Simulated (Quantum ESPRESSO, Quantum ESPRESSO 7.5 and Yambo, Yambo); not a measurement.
# A GW chain in Yambo: WS2 (2H monolayer)

How does a plane-wave GW calculation on WS2 (2H monolayer) run from the first input to the gap?

Program: Quantum ESPRESSO 7.5 and Yambo 5.3.0. Level of theory: PBE and many-body steps on it, plane waves. Results are calculated unless marked as measured.

**What was measured.**

- Gap 2.238 ± 0.003 eV: free-particle direct gap at K; magneto-absorption of Rydberg excitons; 4 K; monolayer (exfoliated monolayer encapsulated in hBN) (“Revealing exciton masses and dielectric properties of monolayer semiconductors with high magnetic fields”, 2019, pmc:6744484).

- Gap 2.0569 eV: optical (excitonic) gap: neutral A exciton PL emission energy at K, not the quasiparticle gap; photoluminescence, Lorentzian fit; 5 K; monolayer (exfoliated monolayer encapsulated in hBN on Si) (“Raman scattering excitation in monolayers of semiconducting transition metal dichalcogenides”, 2023, arxiv:2308.08320).

- Gap 2.27 eV: quasiparticle gap, capped by bilayer graphene, n=1 energy plus inferred exciton binding energy; reflectance contrast spectroscopy with empirical scaling; 70 K; monolayer (exfoliated monolayer covered with bilayer graphene) on fused silica (“Coulomb engineering of the bandgap and excitons in two-dimensional materials”, 2017, pmc:5418602).

- Gap 2.14 eV: transport (quasiparticle) gap of monolayer from electron and hole threshold voltage difference; ionic liquid gated FET transport; 240 K; monolayer (exfoliated monolayer on SiO2/Si covered by DEME-TFSI ionic liquid) (“Mono- and Bilayer WS2 Light-Emitting Transistors”, 2014, arxiv:1403.7551).

- Gap 1.98 eV: direct optical gap from strongest PL peak at 626 nm; photoluminescence, 532 nm; monolayer (CVD-grown triangular monolayer) on SiO2/Si (“Research on the Preparation and Spectral Characteristics of Graphene/TMDs Hetero-structures”, 2020, pmc:7688792).

This is a selection; 30 further reports are not listed.

Report form: the programs' logs are mostly left out.

### 1. Starting point

The cell holds 3 atoms: 1 W and 2 S. Its edges and angles: a = 3.187 Å, b = 3.187 Å, c = 16.000 Å, α = 90.0°, β = 90.0°, γ = 120.0°. Vacuum lies along c.

The structure was relaxed with PBE. The runs that relaxed it are not among those shown. Spin-orbit coupling is left out unless a step names it.

### 2. Ground state

This step: Quantum ESPRESSO 7.5; DFT, PBE, plane waves, norm-conserving pseudopotentials.

The ground-state density comes first.

pw.in

```
&control
  calculation = 'scf'
  prefix = 'x'
  outdir = 'o'
  pseudo_dir = 'pseudo'
/
&system
  ibrav = 0
  nat = 3
  ntyp = 2
  ecutwfc = 62.0
  nbnd = 18
  force_symmorphic = .true.
/
&electrons
  conv_thr = 1e-10
  electron_maxstep = 80
  mixing_beta = 0.5
/
ATOMIC_SPECIES
  W 183.84 W.upf
  S 32.06 S.upf
CELL_PARAMETERS angstrom
  3.1869316859 0.0000000000 0.0000000000
  -1.5934658430 2.7599638001 0.0000000000
  0.0000000000 0.0000000000 16.0000000000
ATOMIC_POSITIONS crystal
  W 0.3333333333 0.6666666667 0.5000000000
  S 0.6666666667 0.3333333333 0.5982131477
  S 0.6666666667 0.3333333333 0.4017868523
K_POINTS automatic
  12 12 1 0 0 0
```

Command:

```sh
$ OMP_NUM_THREADS=1 mpirun -n 8 pw.x -nk 8 -in pw.in > pw.out
```

The job ended after 12 s (8 MPI ranks of Arm Neoverse V1, shared host; peak memory 0.72 GiB).

This step gave:

| Property | Result |
| --- | --- |
| total energy | -2667.1884 eV |
| gap | 1.811 eV |
| k of the valence top | 0.3333, 0.3333, 0 |
| k of the conduction bottom | 0.3333, 0.3333, 0 |
| least direct gap | 1.811 eV |

The gap is direct, at (0.333, 0.333, 0.000).

### 3. Bands along the symmetry lines

The cheap functional maps the bands first; the places of the edges decide which points the dearer methods must see.

pw.in

```
&control
  calculation = 'bands'
  prefix = 'x'
  outdir = 'o'
  pseudo_dir = 'pseudo'
/
&system
  ibrav = 0
  nat = 3
  ntyp = 2
  ecutwfc = 62.0
  nbnd = 19
  force_symmorphic = .true.
/
&electrons
  conv_thr = 1e-9
  electron_maxstep = 80
  diago_full_acc = .true.
  diago_thr_init = 5e-6
/
ATOMIC_SPECIES
  W 183.84 W.upf
  S 32.06 S.upf
CELL_PARAMETERS angstrom
  3.1869316859 0.0000000000 0.0000000000
  -1.5934658430 2.7599638001 0.0000000000
  0.0000000000 0.0000000000 16.0000000000
ATOMIC_POSITIONS crystal
  W 0.3333333333 0.6666666667 0.5000000000
  S 0.6666666667 0.3333333333 0.5982131477
  S 0.6666666667 0.3333333333 0.4017868523
K_POINTS crystal
  25
  0.00000000 0.00000000 0.00000000 1
  0.06250000 0.00000000 0.00000000 1
  0.12500000 0.00000000 0.00000000 1
  0.18750000 0.00000000 0.00000000 1
  0.25000000 0.00000000 0.00000000 1
  0.31250000 0.00000000 0.00000000 1
  0.37500000 0.00000000 0.00000000 1
  0.43750000 0.00000000 0.00000000 1
  0.50000000 0.00000000 0.00000000 1
  0.47916667 0.04166667 0.00000000 1
  0.45833333 0.08333333 0.00000000 1
  0.43750000 0.12500000 0.00000000 1
  0.41666666 0.16666666 0.00000000 1
  0.39583333 0.20833333 0.00000000 1
  0.37500000 0.25000000 0.00000000 1
  0.35416666 0.29166666 0.00000000 1
  0.33333333 0.33333333 0.00000000 1
  0.29166666 0.29166666 0.00000000 1
  0.25000000 0.25000000 0.00000000 1
  0.20833333 0.20833333 0.00000000 1
  0.16666666 0.16666666 0.00000000 1
  0.12500000 0.12500000 0.00000000 1
  0.08333333 0.08333333 0.00000000 1
  0.04166667 0.04166667 0.00000000 1
  0.00000000 0.00000000 0.00000000 1
```

Run time: 4.8 s. Hardware: 8 MPI ranks; peak memory 0.62 GiB.

Numbers from this step:

```yaml
gap: 1.811 eV
k_of_the_valence_top: 0.3333, 0.3333, 0
k_of_the_conduction_bottom: 0.3333, 0.3333, 0
least_direct_gap: 1.811 eV
```

The gap is 1.811 eV, as in the run before at this level.

The electronic bands at the labelled points (eV, zero at the top of the highest filled band):

| point | band 10 | band 11 | band 12 | band 13 | band 14 | band 15 | band 16 | band 17 |
| --- | --- | --- | --- | --- | --- | --- | --- | --- |
| Γ | -2.10 | -1.62 | -1.62 | -0.04 | 2.87 | 2.87 | 3.02 | 3.02 |
| halfway | -2.67 | -2.01 | -1.65 | -0.85 | 2.31 | 2.53 | 3.14 | 4.07 |
| M | -3.39 | -2.12 | -1.28 | -0.92 | 2.84 | 3.28 | 4.03 | 4.69 |
| halfway | -3.42 | -2.79 | -2.14 | -0.43 | 2.52 | 3.54 | 3.81 | 4.75 |
| K | -3.88 | -3.23 | -2.37 | 0.00 | 1.81 | 3.33 | 4.01 | 5.49 |
| halfway | -3.42 | -2.27 | -1.37 | -0.85 | 2.02 | 2.78 | 2.97 | 4.52 |
| Γ | -2.10 | -1.62 | -1.62 | -0.04 | 2.87 | 2.87 | 3.02 | 3.02 |

### 4. Empty states on the mesh, 6×6×1 mesh, 79 bands

The sums over transitions need many empty states on a uniform mesh; this step solves for them.

pw.in

```
&control
  calculation = 'nscf'
  prefix = 'x'
  outdir = 'o'
  pseudo_dir = 'pseudo'
/
&system
  ibrav = 0
  nat = 3
  ntyp = 2
  ecutwfc = 62.0
  nbnd = 79
  force_symmorphic = .true.
/
&electrons
  conv_thr = 1e-9
  electron_maxstep = 80
  diago_full_acc = .true.
  diago_thr_init = 5e-6
/
ATOMIC_SPECIES
  W 183.84 W.upf
  S 32.06 S.upf
CELL_PARAMETERS angstrom
  3.1869316859 0.0000000000 0.0000000000
  -1.5934658430 2.7599638001 0.0000000000
  0.0000000000 0.0000000000 16.0000000000
ATOMIC_POSITIONS crystal
  W 0.3333333333 0.6666666667 0.5000000000
  S 0.6666666667 0.3333333333 0.5982131477
  S 0.6666666667 0.3333333333 0.4017868523
K_POINTS automatic
  6 6 1 0 0 0
```

Command:

```sh
$ OMP_NUM_THREADS=1 mpirun -n 8 pw.x -nk 4 -in pw.in > pw.out
```

Wall time 6.5 s (8 MPI ranks); peak memory 0.61 GiB.

Numbers from this step:

* gap: 1.811 eV
* k of the valence top: 0.3333, 0.3333, 0
* k of the conduction bottom: 0.3333, 0.3333, 0
* least direct gap: 1.811 eV
* k points computed: 7
* lowest point of the top converged band, above the valence top: 32.10 eV

On this mesh the gap is 1.811 eV.

### 5. Conversion and set-up

This step: Yambo 5.3.0; conversion and set-up on PBE, plane waves, norm-conserving pseudopotentials.

The states are converted to the many-body program's format and the q mesh is built.

Command:

```sh
$ (cd o/x.save; p2y > p2y.log; mv SAVE ../..); yambo > setup.log
```

### 6. Screening and self-energy, 6×6×1 mesh, 79 bands, screening to 108.8 eV

G0W0 replaces the xc potential by the self-energy, built once from these orbitals. Only a window of levels is corrected, while the sums run over the empty bands that the input names.

This step: G0W0 on PBE, plane waves, norm-conserving pseudopotentials.

gw1.in

```
HF_and_locXC
gw0
dyson
ppa
em1d
rim_cut
rim_w
RandQpts= 3000000
RandGvec= 100 RL
CUTGeo= "slab z"
RandGvecW= 9 RL
EXXRLvcs= 62 Ry
VXCRLvcs= 248 Ry
Chimod= "HARTREE"
% BndsRnXp
 1 | 79 |
%
NGsBlkXp= 8 Ry
% LongDrXp
 1 | 1 | 0 |
%
% GbndRnge
 1 | 79 |
%
DysSolver= "n"
ExtendOut
PPAPntXp= 27.21138 eV
% QPkrange
 7 | 7 | 12 | 15 |
 1 | 1 | 12 | 15 |
%
```

Command:

```sh
$ OMP_NUM_THREADS=2 mpirun -n 4 yambo -F gw1.in -J gw1 -C gw1 > gw1.log
```

Numbers from this step:

| Property | Result |
| --- | --- |
| G0W0 gap on the points computed | 2.857 eV |
| starting gap on the mesh | 1.811 eV |
| k of the valence top | 0.3333, 0.3333, 0 |
| k of the conduction bottom | 0.3333, 0.3333, 0 |
| least direct G0W0 gap on the computed points | 2.857 eV |
| Z at the valence top | 0.7547 |
| Z at the conduction bottom | 0.7537 |

The gap on the mesh goes from 1.81 eV to 2.86 eV, a correction of +1.05 eV.

Limits: finite bands, cutoff and mesh; no spin-orbit coupling. v1 is the top filled band, c1 the lowest empty one. Levels before and after the correction, in eV, zero at the valence-band top of each column:

|  | conduction bottom | valence top |
| --- | --- | --- |
| Kohn-Sham | 1.81 | 0.00 |
| G0W0 | 2.86 | 0.00 |

|  | level | energy (eV) |
| --- | --- | --- |
| Kohn-Sham | (0.333 0.333 0) v2 | -2.370 |
| Kohn-Sham | (0.333 0.333 0) v1 | 0.000 |
| Kohn-Sham | (0.333 0.333 0) c1 | 1.811 |
| Kohn-Sham | (0.333 0.333 0) c2 | 3.334 |
| G0W0 | (0.333 0.333 0) v2 | -2.950 |
| G0W0 | (0.333 0.333 0) v1 | 0.000 |
| G0W0 | (0.333 0.333 0) c1 | 2.857 |
| G0W0 | (0.333 0.333 0) c2 | 4.292 |

### 7. Where the time went

Times are wall times on the hardware named with each run, good to a factor of about two.

| step | time | memory (GiB) |
| --- | --- | --- |
| ground state | 12 s | 0.72 |
| bands along the symmetry lines | 4.8 s | 0.62 |
| empty states on the mesh | 6.5 s | 0.61 |

### 8. Summary of results

```
PBE gap              : 1.81 eV, direct
G0W0 gap on the mesh : 2.86 eV
GW settings          : 6×6×1 mesh, 79 bands, screening to 108.8 eV, Godby-Needs plasmon pole
known limits         : not at the basis limit; no spin-orbit coupling
```

G0W0 moves the gap on the mesh from 1.81 eV to 2.86 eV (+1.05 eV), with Z of 0.75 and 0.75 at the edges. Only 2 of the mesh's irreducible points were corrected, so a valley elsewhere could overtake. The dearest step here is «screening and self-energy». Against experiment, by G0W0@PBE: the direct gap of 2.86 eV lies +0.62 eV from the measured 2.238 ± 0.003 eV (electronic, 4 K, encapsulated, 2019); the direct gap of 2.86 eV lies +0.80 eV from the measured 2.0569 eV (exciton, 5 K, encapsulated, 2023); the gap of 2.86 eV lies +0.59 eV from the measured 2.27 eV (electronic, 70 K, on fused silica, 2017); the gap of 2.86 eV lies +0.72 eV from the measured 2.14 eV (transport, 240 K, 2014); the direct gap of 2.86 eV lies +0.88 eV from the measured 1.98 eV (exciton, on SiO2/Si, 2020). An exciton line or allowed optical edge lies below the quasiparticle gap by the binding energy; a forbidden edge can push the onset above it. The computed sheet is free-standing; a substrate or cover screens it further and lowers both gap and binding, while the exciton line moves little. The calculation has static nuclei and no excitons; a measured gap holds zero-point and thermal motion, which mostly lowers it. A miss this large is more than these effects usually give: the weak screening of a free sheet binds excitons tightly, and optical edges lie far under the quasiparticle gap. With atoms this heavy the missing spin-orbit coupling can matter too. Bands and cutoff are finite, so the gap is not at the basis limit. The miss can reach some tenths of an eV and take either sign; the mesh is an error of its own. In the G0W0 run levels were corrected at 2 k points alone, so a gap called «on the mesh» is the least over those, and an edge elsewhere would be missed.

[Paths, hosts, dates, memory and timing lines, banners, echoed tables and standing remarks are left out of the program output.]

[Logs are printed without paths, hosts, clocks, repeated set-up lines and the standing remarks that a program may print on its own settings, such as how far it seeks lower states.]

[Runs of the session that timed out or met a known fault of the program may be left out.]

[Hosts, paths, dates, database ids (printed as entryN), source tags and the programs' standing remarks are cut or masked in the printed files.]
